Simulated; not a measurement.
# The hydrogen interstitial H_i (bond centre, by C) in SiC (F-43m) at charge 0

How does the lattice of SiC (F-43m) respond to H_i (bond centre, by C) at charge 0, and which states lie at the filling edge? The model is a cell of 54 host atoms with 1 H put in.

Program: an electronic-structure code. Level of theory: plane-wave PAW DFT, r2SCAN; relaxation and single points of a defect supercell. Results are calculated unless marked as measured.

### Step 1. The structure

The cell holds 55 atoms: 27 Si, 27 C and 1 H. Cell: a = 9.242 Å, b = 9.242 Å, c = 9.242 Å, α = 60.0°, β = 60.0°, γ = 60.0°. It derives from SiC (space group F-43m). Nearest the centre at fractional (0.375, 0.375, 0.542): H55 at 0.00 Å, Si29 at 0.94 Å, C28 at 0.94 Å, C30 at 2.37 Å, C24 at 2.37 Å, C12 at 2.37 Å, Si33 at 2.37 Å, Si45 at 2.37 Å.

Known beforehand: the electronic dielectric constant, 7.01, and the static one, 10.34, computed on the host (DFPT, PBEsol, on the LDA cell), and a cell off the functional's own equilibrium shifts the ionic part.

The cell's shortest repeat is 9.2 Å.

The total moment is held at 1 μB.

### Step 2. Relaxing the atoms, r2SCAN

Each atom starts 0.05 Å or so off its site in a random direction: a symmetric start keeps its symmetry, and would miss off-centre moves and Jahn–Teller distortions. Forces are taken on a 2×2×2 shifted mesh. The electron count is odd, so at least one spin is unpaired; this run locks the moment at 1 μB.

Contents of q0_M1.relax/input.yaml:

```yaml
crystal:
  lattice:
    - [0.0, 6.53484224, 6.53484224]
    - [6.53484224, 0.0, 6.53484224]
    - [6.53484224, 6.53484224, 0.0]
  atoms:
    - { symbol: Si, position: [0.0, 0.0, 0.0] }
    - { symbol: C, position: [0.08333333, 0.08333333, 0.08333333] }
    - { symbol: Si, position: [0.0, 0.0, 0.33333333] }
    - { symbol: C, position: [0.08333333, 0.08333333, 0.41666667] }
    - { symbol: Si, position: [0.0, 0.0, 0.66666667] }
    - { symbol: C, position: [0.08333333, 0.08333333, 0.75] }
    - { symbol: Si, position: [0.0, 0.33333333, 0.0] }
    - { symbol: C, position: [0.08333333, 0.41666667, 0.08333333] }
    - { symbol: Si, position: [0.0, 0.33333333, 0.33333333] }
    - { symbol: C, position: [0.08333333, 0.41666667, 0.41666667] }
    - { symbol: Si, position: [0.0, 0.33333333, 0.66666667] }
    - { symbol: C, position: [0.08333333, 0.41666667, 0.75] }
    - { symbol: Si, position: [0.0, 0.66666667, 0.0] }
    - { symbol: C, position: [0.08333333, 0.75, 0.08333333] }
    - { symbol: Si, position: [0.0, 0.66666667, 0.33333333] }
    - { symbol: C, position: [0.08333333, 0.75, 0.41666667] }
    - { symbol: Si, position: [0.0, 0.66666667, 0.66666667] }
    - { symbol: C, position: [0.08333333, 0.75, 0.75] }
    - { symbol: Si, position: [0.33333333, 0.0, 0.0] }
    - { symbol: C, position: [0.41666667, 0.08333333, 0.08333333] }
    - { symbol: Si, position: [0.33333333, 0.0, 0.33333333] }
    - { symbol: C, position: [0.41666667, 0.08333333, 0.41666667] }
    - { symbol: Si, position: [0.33333333, 0.0, 0.66666667] }
    - { symbol: C, position: [0.41666667, 0.08333333, 0.75] }
    - { symbol: Si, position: [0.33333333, 0.33333333, 0.0] }
    - { symbol: C, position: [0.41666667, 0.41666667, 0.08333333] }
    - { symbol: Si, position: [0.33333333, 0.33333333, 0.33333333] }
    - { symbol: C, position: [0.41666667, 0.41666667, 0.41666667] }
    - { symbol: Si, position: [0.33333333, 0.33333333, 0.66666667] }
    - { symbol: C, position: [0.41666667, 0.41666667, 0.75] }
    - { symbol: Si, position: [0.33333333, 0.66666667, 0.0] }
    - { symbol: C, position: [0.41666667, 0.75, 0.08333333] }
    - { symbol: Si, position: [0.33333333, 0.66666667, 0.33333333] }
    - { symbol: C, position: [0.41666667, 0.75, 0.41666667] }
    - { symbol: Si, position: [0.33333333, 0.66666667, 0.66666667] }
    - { symbol: C, position: [0.41666667, 0.75, 0.75] }
    - { symbol: Si, position: [0.66666667, 0.0, 0.0] }
    - { symbol: C, position: [0.75, 0.08333333, 0.08333333] }
    - { symbol: Si, position: [0.66666667, 0.0, 0.33333333] }
    - { symbol: C, position: [0.75, 0.08333333, 0.41666667] }
    - { symbol: Si, position: [0.66666667, 0.0, 0.66666667] }
    - { symbol: C, position: [0.75, 0.08333333, 0.75] }
    - { symbol: Si, position: [0.66666667, 0.33333333, 0.0] }
    - { symbol: C, position: [0.75, 0.41666667, 0.08333333] }
    - { symbol: Si, position: [0.66666667, 0.33333333, 0.33333333] }
    - { symbol: C, position: [0.75, 0.41666667, 0.41666667] }
    - { symbol: Si, position: [0.66666667, 0.33333333, 0.66666667] }
    - { symbol: C, position: [0.75, 0.41666667, 0.75] }
    - { symbol: Si, position: [0.66666667, 0.66666667, 0.0] }
    - { symbol: C, position: [0.75, 0.75, 0.08333333] }
    - { symbol: Si, position: [0.66666667, 0.66666667, 0.33333333] }
    - { symbol: C, position: [0.75, 0.75, 0.41666667] }
    - { symbol: Si, position: [0.66666667, 0.66666667, 0.66666667] }
    - { symbol: C, position: [0.75, 0.75, 0.75] }
    - { symbol: H, position: [0.375, 0.375, 0.541667] }
  host:
    repeats: [3, 3, 3]
    atoms:
      - { symbol: Si, position: [0.0, 0.0, 0.0] }
      - { symbol: C, position: [0.25, 0.25, 0.25] }
basis:
  ecutwfc: 500
  xc_grid: 2
hamiltonian:
  xc: r2scan
kpoints:
  mp_grid: { grid: [2, 2, 2], shift: [0.5, 0.5, 0.5] }
magnetization:
  spin_polarized: true
  initial_magnetization: 1
  spin_locking: { lock_magnetization: hard }
scf:
  occupations: { method: fixed }
  max_iter: 60
output:
  forces: true
  charged_corrections:
    epsilon: 7.01
    static_epsilon: 10.34
    defect_position: [0.375, 0.375, 0.541667]
relax:
  f_tol: 0.02
  max_steps: 80
  random_displacement: { amplitude: 0.05, seed: 2477 }
checkpoint:
  write: "../q0_M1.relax.run"
  compress: false
  write_wavefunctions: true
  write_every: 100000
```

On the command line:

```
$ dft run input.yaml --threads 4 --pin off --max-ram 7536MiB --backend cpu --events-out ev --progress --plain --runs-dir out
```

Numbers of over 12 decimals in the logs are rounded to 6 here.

The log of the run:

```text
[... repeated set-up lines and file paths are left out, and long positions are rounded to six places ...]
Warning: This run holds its total moment fixed (magnetization.spin_locking.lock_magnetization: hard) and mixes its density by anderson or broyden (scf.mixing.algorithm, typed or taken by auto). [...]
Engine: dft, aarch64-unknown-linux-gnu
Pseudopotentials: kind: paw
Pseudopotential: Si, paw, valence charge 4, recommended cutoff 500 eV (meta_gga), Si.paw
Pseudopotential: C, paw, valence charge 4, recommended cutoff 500 eV (meta_gga), C.paw
Pseudopotential: H, paw, valence charge 1, recommended cutoff 500 eV (meta_gga), H.paw
Functional definition: r2SCAN
  parameter k0 = 0.174
  parameter k1 = 0.065
  parameter a1 = 4.9479
  exchange = r2scan_x(k0 = k0, k1 = k1, a1 = a1)
  correlation = r2scan_c
Crystal: 55 atoms, lattice volume = 558.130 Å³
Basis set: ecut = 500 eV, 14163 PW (Γ), exchange–correlation on 144×144×144 points (8 copies of the dense FFT grid, shifted against one another)
Bands: 164, of which v1, the nominal top of the filled ones, is band 109 counted from 1 (108 counted from 0)
Symmetry: 1 space group operations
k-points: 4 of 8 (time reversal used)
Non-local potential: Si, projectors of the file, l = 0: 2, l = 1: 2, l = 2: 2
Non-local potential: C, projectors of the file, l = 0: 2, l = 1: 2, l = 2: 1
Non-local potential: H, projectors of the file, l = 0: 2, l = 1: 1
PAW form: soft (Blöchl's): semilocal exchange-correlation on the pseudo side does not see the compensation charge
PAW frozen core: Si, regenerated for the run's functional (the file was generated under x = pbe(κ = 0.804, μ = 0.219515), c = pbe(β = 0.066725))
PAW frozen core: C, regenerated for the run's functional (the file was generated under x = pbe(κ = 0.804, μ = 0.219515), c = pbe(β = 0.066725))
PAW one-centre angular grid: Si, 302 points (default); XC on 160 Gauss nodes
PAW one-centre angular grid: C, 302 points (default); XC on 239 of its mesh's 2573 points in the sphere
PAW one-centre angular grid: H, 302 points (default); XC on 160 Gauss nodes
Initial density: superposition of atomic densities (chi_scale 0.1, normalization cell)
Starting moments: Σ|m| = 1 μB on 55 of 55 sites
Initial wavefunctions: pseudopotential atomic-orbital guess
Functional: x = r2scan, c = r2scan; τ floored in thin density (d = 2e-4 eV/Å³)
SCF iter   1: F=—  HF=-24104.512830 eV  |F-HF|=—  |Δ(HF+E_count)|=         —  Δρ=7.41e-2 (↑7.29e-2 ↓7.41e-2)  dr2=1.47e2  dr2_τ=4.03e0  dr2_m=4.61e-3  M=1.000 μB ∫|m|=1.000 μB  β_m=1.20  ethr=3.10e-3  ⟨swp⟩=5.0  Hψ=4560  notcnv=0  defer=424
preconditioner: auto → Resta (q_TF=auto, 2.331 Å⁻¹)  ε∞=3.8  [insulator: Δε(μ)=0.133 eV  Ē_g=13.654 eV  n_scr=112 (ndim 8)  ℏωp=23.0 eV  f_vac=0.000  ε∞_Penn≈3.8]
spin=Collinear: Resta preconditioning applied to the charge; magnetization (m = ρ↑ − ρ↓) channel mixes plain (no charge-response kernel on spin).
SCF iter   2: F=—  HF=-24077.343625 eV  |F-HF|=—  |Δ(HF+E_count)|=    2.72e1  Δρ=4.31e-2 (↑4.30e-2 ↓4.31e-2)  dr2=4.88e1  dr2_τ=3.42e-1  dr2_m=9.04e-5  M=1.000 μB ∫|m|=1.019 μB  β_m=1.20  ethr=3.10e-3  ⟨swp⟩=3.0  Hψ=2311  notcnv=0  defer=424  κ⁻¹=1.0e0(r=1)
SCF iter   3: F=—  HF=-24068.029118 eV  |F-HF|=—  |Δ(HF+E_count)|=    9.31e0  Δρ=1.63e-2 (↑1.63e-2 ↓1.63e-2)  dr2=4.19e0  dr2_τ=1.96e-2  dr2_m=4.52e-5  M=1.000 μB ∫|m|=1.053 μB  β_m=1.20  ethr=3.10e-3  ⟨swp⟩=3.0  Hψ=2077  notcnv=0  defer=424  κ⁻¹=7.5e-2(r=2)
SCF iter   4: F=—  HF=-24068.361596 eV  |F-HF|=—  |Δ(HF+E_count)|=   3.32e-1  Δρ=1.06e-2 (↑1.06e-2 ↓1.06e-2)  dr2=1.42e0  dr2_τ=8.49e-3  dr2_m=1.22e-5  M=1.000 μB ∫|m|=1.050 μB  β_m=1.20  ethr=1.93e-3  ⟨swp⟩=2.9  Hψ=2253  notcnv=0  defer=426  κ⁻¹=3.3e-3(r=3)
SCF iter   5: F=—  HF=-24068.595412 eV  |F-HF|=—  |Δ(HF+E_count)|=   2.34e-1  Δρ=1.31e-3 (↑1.31e-3 ↓1.29e-3)  dr2=2.57e-2  dr2_τ=5.42e-4  dr2_m=4.19e-5  M=1.000 μB ∫|m|=1.038 μB  β_m=1.20  ethr=6.55e-4  ⟨swp⟩=2.0  Hψ=1806  notcnv=0  defer=424  κ⁻¹=5.6e-5(r=4)
SCF iter   6: F=—  HF=-24068.593081 eV  |F-HF|=—  |Δ(HF+E_count)|=   2.33e-3  Δρ=6.99e-4 (↑6.86e-4 ↓6.99e-4)  dr2=8.09e-3  dr2_τ=1.18e-4  dr2_m=1.32e-5  M=1.000 μB ∫|m|=1.043 μB  β_m=1.20  ethr=1.19e-5  ⟨swp⟩=2.0  Hψ=1802  notcnv=0  defer=428  κ⁻¹=3.6e-5(r=5)
SCF iter   7: F=—  HF=-24068.593204 eV  |F-HF|=—  |Δ(HF+E_count)|=   1.23e-4  Δρ=2.83e-4 (↑2.77e-4 ↓2.83e-4)  dr2=1.18e-3  dr2_τ=1.19e-5  dr2_m=1.86e-6  M=1.000 μB ∫|m|=1.043 μB  β_m=1.20  ethr=3.73e-6  ⟨swp⟩=2.0  Hψ=2196  notcnv=0  defer=428  κ⁻¹=3.4e-6(r=6)
SCF iter   8: F=—  HF=-24068.593413 eV  |F-HF|=—  |Δ(HF+E_count)|=   2.09e-4  Δρ=1.47e-4 (↑1.45e-4 ↓1.47e-4)  dr2=3.17e-4  dr2_τ=2.16e-6  dr2_m=1.86e-6  M=1.000 μB ∫|m|=1.042 μB  β_m=1.20  ethr=5.42e-7  ⟨swp⟩=2.5  Hψ=1782  notcnv=0  defer=428  κ⁻¹=2.1e-6(r=7)
SCF iter   9: F=—  HF=-24068.593577 eV  |F-HF|=—  |Δ(HF+E_count)|=   1.64e-4  Δρ=3.60e-5 (↑3.60e-5 ↓3.60e-5)  dr2=1.92e-5  dr2_τ=1.91e-7  dr2_m=2.24e-7  M=1.000 μB ∫|m|=1.041 μB  β_m=1.20  ethr=1.46e-7  ⟨swp⟩=2.0  Hψ=1727  notcnv=0  defer=428  κ⁻¹=1.4e-7(r=8)
SCF iter  10: F=—  HF=-24068.593575 eV  |F-HF|=—  |Δ(HF+E_count)|=   2.28e-6  Δρ=2.12e-5 (↑2.06e-5 ↓2.12e-5)  dr2=5.80e-6  dr2_τ=8.36e-8  dr2_m=5.34e-8  M=1.000 μB ∫|m|=1.042 μB  β_m=1.20  ethr=4.61e-9  ⟨swp⟩=3.5  Hψ=3084  notcnv=0  κ⁻¹=1.2e-7(r=8)
SCF iter  11: F=-24068.593572 eV  HF=-24068.593572 eV  |F-HF|=1.23e-7  |Δ(HF+E_count)|=   3.35e-6  Δρ=6.18e-6 (↑5.89e-6 ↓6.18e-6)  dr2=6.03e-7  dr2_τ=5.29e-9  dr2_m=1.48e-8  M=1.000 μB ∫|m|=1.042 μB  ethr=2.68e-9  ⟨swp⟩=3.6  Hψ=3193  notcnv=0
SCF 1 converged in 11 iterations: F = -24068.593572 eV  dr2 = 6.03e-7
  greatest PAW one-centre occupation: 0.691 electrons in one spin orbital (limit 2), on the Si atom at site 28 (counted from 0), in its partial waves of l = 0
relax step   1: F+E_penalty+E_count = -24068.59357172 eV  Δ(F+E_penalty+E_count) = +0.000e0 eV  max|allowed force component| = 2.523e1 eV/Å  Δτ_max = 0.0000 Å  (11 SCF iters, dr2 threshold 1.00e-5 eV, accepted)
[... the SCF cycles and remarks between the steps are left out from here to the last step ...]
relax step   2: F+E_penalty+E_count = -24075.13878245 eV  Δ(F+E_penalty+E_count) = -6.545e0 eV  max|allowed force component| = 1.079e1 eV/Å  Δτ_max = 0.1188 Å  (8 SCF iters, dr2 threshold 1.00e-4 eV, accepted)
relax step   3: F+E_penalty+E_count = -24076.59697273 eV  Δ(F+E_penalty+E_count) = -1.458e0 eV  max|allowed force component| = 7.358e0 eV/Å  Δτ_max = 0.1518 Å  (7 SCF iters, dr2 threshold 1.00e-4 eV, accepted)
relax step   4: F+E_penalty+E_count = -24078.48952398 eV  Δ(F+E_penalty+E_count) = -1.893e0 eV  max|allowed force component| = 2.501e0 eV/Å  Δτ_max = 0.1537 Å  (8 SCF iters, dr2 threshold 1.00e-4 eV, accepted)
relax step   5: F+E_penalty+E_count = -24078.93090507 eV  Δ(F+E_penalty+E_count) = -4.414e-1 eV  max|allowed force component| = 1.085e0 eV/Å  Δτ_max = 0.2000 Å  (8 SCF iters, dr2 threshold 1.00e-4 eV, accepted)
relax step   6: F+E_penalty+E_count = -24079.00060811 eV  Δ(F+E_penalty+E_count) = -6.970e-2 eV  max|allowed force component| = 1.571e-1 eV/Å  Δτ_max = 0.0927 Å  (6 SCF iters, dr2 threshold 1.00e-4 eV, accepted)
relax step   7: F+E_penalty+E_count = -24079.00670289 eV  Δ(F+E_penalty+E_count) = -6.095e-3 eV  max|allowed force component| = 3.663e-2 eV/Å  Δτ_max = 0.0323 Å  (8 SCF iters, dr2 threshold 1.54e-6 eV, accepted)
SCF iter   1: F=—  HF=-24079.007096 eV  |F-HF|=—  |Δ(HF+E_count)|=         —  Δρ=2.33e-4 (↑2.24e-4 ↓2.33e-4)  dr2=5.95e-4  dr2_τ=4.65e-5  dr2_m=1.57e-6  M=1.000 μB ∫|m|=1.098 μB  β_m=1.20  ethr=3.54e-6  ⟨swp⟩=4.9  Hψ=2606  notcnv=0  defer=428
SCF iter   2: F=—  HF=-24079.007168 eV  |F-HF|=—  |Δ(HF+E_count)|=   7.18e-5  Δρ=1.64e-4 (↑1.64e-4 ↓1.64e-4)  dr2=2.89e-4  dr2_τ=2.52e-6  dr2_m=8.78e-8  M=1.000 μB ∫|m|=1.098 μB  β_m=1.20  ethr=2.74e-7  ⟨swp⟩=2.0  Hψ=1641  notcnv=0  defer=406  κ⁻¹=1.0e0(r=1)
SCF iter   3: F=—  HF=-24079.007167 eV  |F-HF|=—  |Δ(HF+E_count)|=   1.18e-6  Δρ=6.94e-5 (↑6.91e-5 ↓6.94e-5)  dr2=4.66e-5  dr2_τ=4.44e-7  dr2_m=9.37e-8  M=1.000 μB ∫|m|=1.098 μB  β_m=1.20  ethr=1.33e-7  ⟨swp⟩=2.1  Hψ=1576  notcnv=0  defer=390  κ⁻¹=1.5e-1(r=2)
SCF iter   4: F=—  HF=-24079.006925 eV  |F-HF|=—  |Δ(HF+E_count)|=   2.42e-4  Δρ=1.84e-5 (↑1.84e-5 ↓1.80e-5)  dr2=5.17e-6  dr2_τ=2.21e-8  dr2_m=1.96e-8  M=1.000 μB ∫|m|=1.098 μB  β_m=1.20  ethr=2.15e-8  ⟨swp⟩=2.1  Hψ=1741  notcnv=0  defer=390  κ⁻¹=7.6e-3(r=3)
SCF iter   5: F=—  HF=-24079.006925 eV  |F-HF|=—  |Δ(HF+E_count)|=   1.41e-8  Δρ=6.04e-6 (↑5.56e-6 ↓6.04e-6)  dr2=5.44e-7  dr2_τ=3.25e-9  dr2_m=1.37e-8  M=1.000 μB ∫|m|=1.098 μB  β_m=1.20  ethr=2.38e-9  ⟨swp⟩=2.0  Hψ=1771  notcnv=0  defer=390  κ⁻¹=1.1e-3(r=4)
SCF iter   6: F=—  HF=-24079.006925 eV  |F-HF|=—  |Δ(HF+E_count)|=   1.86e-7  Δρ=2.84e-6 (↑2.68e-6 ↓2.84e-6)  dr2=1.14e-7  dr2_τ=1.14e-9  dr2_m=1.12e-9  M=1.000 μB ∫|m|=1.098 μB  β_m=1.20  ethr=4.61e-11  ⟨swp⟩=4.5  Hψ=3753  notcnv=0  κ⁻¹=2.3e-4(r=5)
SCF iter   7: F=—  HF=-24079.006925 eV  |F-HF|=—  |Δ(HF+E_count)|=   3.31e-8  Δρ=1.57e-6 (↑1.57e-6 ↓1.52e-6)  dr2=3.35e-8  dr2_τ=3.98e-10  dr2_m=3.02e-10  M=1.000 μB ∫|m|=1.098 μB  β_m=1.20  ethr=4.61e-11  ⟨swp⟩=3.8  Hψ=3103  notcnv=0  κ⁻¹=8.3e-5(r=6)
SCF iter   8: F=-24079.006925 eV  HF=-24079.006925 eV  |F-HF|=2.20e-9  |Δ(HF+E_count)|=   2.01e-8  Δρ=4.87e-7 (↑4.77e-7 ↓4.87e-7)  dr2=2.89e-9  dr2_τ=4.11e-11  dr2_m=6.26e-11  M=1.000 μB ∫|m|=1.098 μB  ethr=1.54e-11  ⟨swp⟩=3.0  Hψ=2965  notcnv=0
SCF 8 converged in 8 iterations: F = -24079.006925 eV  dr2 = 2.89e-9
relax step   8: F+E_penalty+E_count = -24079.00692529 eV  Δ(F+E_penalty+E_count) = -2.224e-4 eV  max|allowed force component| = 9.513e-3 eV/Å  Δτ_max = 0.0173 Å  (8 SCF iters, accepted)
NSCF: frozen V_eff on 4 k-points
the band table was solved once a step of the walk had ended and its energy, with any forces and stress, was formed, with the checks that follow a solve (7415 applications of the Hamiltonian). They found nothing against the state; [...]
iter 1 solved again at ethr=1.34e-12 eV; its pass at ethr=3.10e-3 eV (dr2=2.91e-9 eV) is discarded
SCF iter   1: F=—  HF=-24079.006925 eV  |F-HF|=—  |Δ(HF+E_count)|=         —  Δρ=4.88e-7 (↑4.77e-7 ↓4.88e-7)  dr2=2.90e-9  dr2_τ=4.11e-11  dr2_m=6.26e-11  M=1.000 μB ∫|m|=1.098 μB  β_m=1.20  ethr=1.34e-12  ⟨swp⟩=2.1  Hψ=4399  notcnv=0
SCF iter   2: F=-24079.006925 eV  HF=-24079.006925 eV  |F-HF|=1.27e-9  |Δ(HF+E_count)|=   1.27e-9  Δρ=3.56e-7 (↑3.56e-7 ↓3.52e-7)  dr2=1.65e-9  dr2_τ=2.06e-11  dr2_m=3.35e-12  M=1.000 μB ∫|m|=1.098 μB  ethr=1.33e-12  ⟨swp⟩=2.5  Hψ=2097  notcnv=0
SCF 9 converged in 2 iterations: F = -24079.006925 eV  dr2 = 1.65e-9
NSCF: frozen V_eff on 4 k-points
the band table was solved once a step of the walk had ended and its energy, with any forces and stress, was formed, with the checks that follow a solve (4715 applications of the Hamiltonian). They found nothing against the state; [...]
SCF converged after 2 iterations
Stability not checked: this state was not tested for a lower state beside it, because the mixer in use, unlike msr1, does not test its closes by its own steps (another_mixer; see scf.mixing.algorithm and scf.lower_state_search)
Magnetization: 1.0000 μB (109.0000 up, 108.0000 down)
Absolute magnetization: 1.1008 μB (∫|ρ↑−ρ↓|, with the PAW one-centre terms)
Spin contamination: 0.0054 ħ² per cell (⟨S²⟩ above its minimum at these occupations)
Per-site moments (μB) at R_I (Å): [(0.00196717, 0.775979), (0.0073241, 0.774526), (0.00303882, 0.774526), [... 52 left out ...]
Free energy (F): -24079.006925 eV
Harris-Foulkes:  -24079.006925 eV  (|F-HF|=1.27e-9)
Internal energy: -24079.006925 eV  (E = F + TS)
E sigma→0 (E₀):  -24079.006925 eV
Fermi energy:    11.004065 (↑ 11.004065, ↓ 9.248804) eV
--- Per-component energies (eV) ---
  E_band       = 688.785826
  E_kinetic    = 3699.432373
  E_local      = -2828.484254  (includes V_loc(G=0)·N_el)
  E_nonlocal   = 1364.933652
  E_hartree    = 885.888484
  E_xc         = -2749.690209
  E_vxc        = -3222.233044  (∫ρ·V_xc dr)
  E_paw        = -16749.185569  (= ΣΔE_a)
  E_vpaw       = -248.328368  (= ΣTr[D̂ρ^β])
  E_aug_tail   = -0.000299  (compensation charges beyond the density's cutoff)
  E_vtau       = 151.688886  (kinetic-family band-sum trace: ∫τ·v_τ [+ j·A + Jᵃ·Aᵃ] dr)
  E_ewald      = -7699.168522
  E_core_change = -2.732581  (= ΣΔE_core)
  E_smearing   = -0.000000  (= −TS)
  E_closure    = 0.000000  (closes the sum)
  Σ components = -24079.006925   (vs F -24079.006925, Δ=0.00e0)
--- Forces (eV/Å), atoms counted from 1 ---
  atom   1  Si    -0.00166676    -0.00141518    -0.00331247
  atom   2  C      0.00167411     0.00127890     0.00293039
  [... 9 atoms left out ...]
  atom  12  C     -0.00270619     0.00301255     0.00386529
  [... 11 atoms left out ...]
  atom  24  C     -0.00143669     0.00073461     0.00555336
  [... 2 atoms left out ...]
  atom  27  Si     0.00153349    -0.00028586     0.00522566
  atom  28  C     -0.00405154    -0.00057169     0.00644380
  atom  29  Si    -0.00369204    -0.00749047    -0.00090407
  atom  30  C     -0.00322596    -0.00083533     0.00325684
  [... 2 atoms left out ...]
  atom  33  Si    -0.00624606     0.00212831    -0.00207339
  [... 11 atoms left out ...]
  atom  45  Si     0.00266065    -0.00662944    -0.00314972
  [... 1 atom left out ...]
  atom  47  Si     0.00020662     0.00055545     0.00042244
  [... 7 atoms left out ...]
  atom  55  H      0.00959600     0.00684728    -0.00486652
  max |Σ_I F_I| component: 9.74e-3 eV/Å
--- Band table (eV; the first three rows and the last of 8) ---
  k-point 0 ↑: bands = ["-6.7816", "-5.6932", "-5.1196", "-5.0000", [... 156 left out ...] "18.2732", "18.3762", "18.3965", "18.4463"]
  k-point 1 ↑: bands = ["-6.4190", "-6.0553", "-5.6771", "-5.3384", [... 156 left out ...] "18.0554", "18.1141", "18.2473", "18.2889"]
  [... further k-points left out ...]
--- Relaxed structure (8 steps of the walk, 8 accepted, 0 SCFs on fresh bases) ---
  F+E_penalty+E_count = -24079.00692529 eV   max|allowed force component| = 9.513e-3 eV/Å
  atoms:
    - { symbol: Si, position: [0.000470, -0.000295, -0.000121] }
    - { symbol: C, position: [0.082531, 0.081647, 0.085165] }
    [... 9 atoms left out ...]
    - { symbol: C, position: [0.077349, 0.418956, 0.751969] }
    [... 11 atoms left out ...]
    - { symbol: C, position: [0.418915, 0.076739, 0.753131] }
    [... 2 atoms left out ...]
    - { symbol: Si, position: [0.334787, 0.333642, 0.324119] }
    - { symbol: C, position: [0.429599, 0.426608, 0.381619] }
    - { symbol: Si, position: [0.306988, 0.307926, 0.745610] }
    - { symbol: C, position: [0.419427, 0.418908, 0.751739] }
    [... 2 atoms left out ...]
    - { symbol: Si, position: [0.333973, 0.671471, 0.327999] }
    [... 11 atoms left out ...]
    - { symbol: Si, position: [0.674731, 0.333613, 0.324344] }
    [... 1 atom left out ...]
    - { symbol: Si, position: [0.668299, 0.333058, 0.664747] }
    [... 7 atoms left out ...]
    - { symbol: H, position: [0.391088, 0.359970, 0.523363] }
```

Run time: 8.6 min. Hardware: 4 threads of Arm Neoverse V1, shared host; peak memory 3.3 GiB; 33 min of CPU time.

[end of part 1 of 2]

[Logs are printed without paths, hosts, clocks, repeated set-up lines and the standing remarks that a program may print on its own settings, such as how far it seeks lower states.]

[Hosts, paths, dates, database ids (printed as entryN), source tags and the programs' standing remarks are cut or masked in the printed files.]

[A defect's name tells the site on which it was built; relaxed atoms can leave that site.]

[For some hosts the program warned that the k-mesh of the response run may be too coarse for force constants and the static dielectric constant; such warnings are not shown here.]
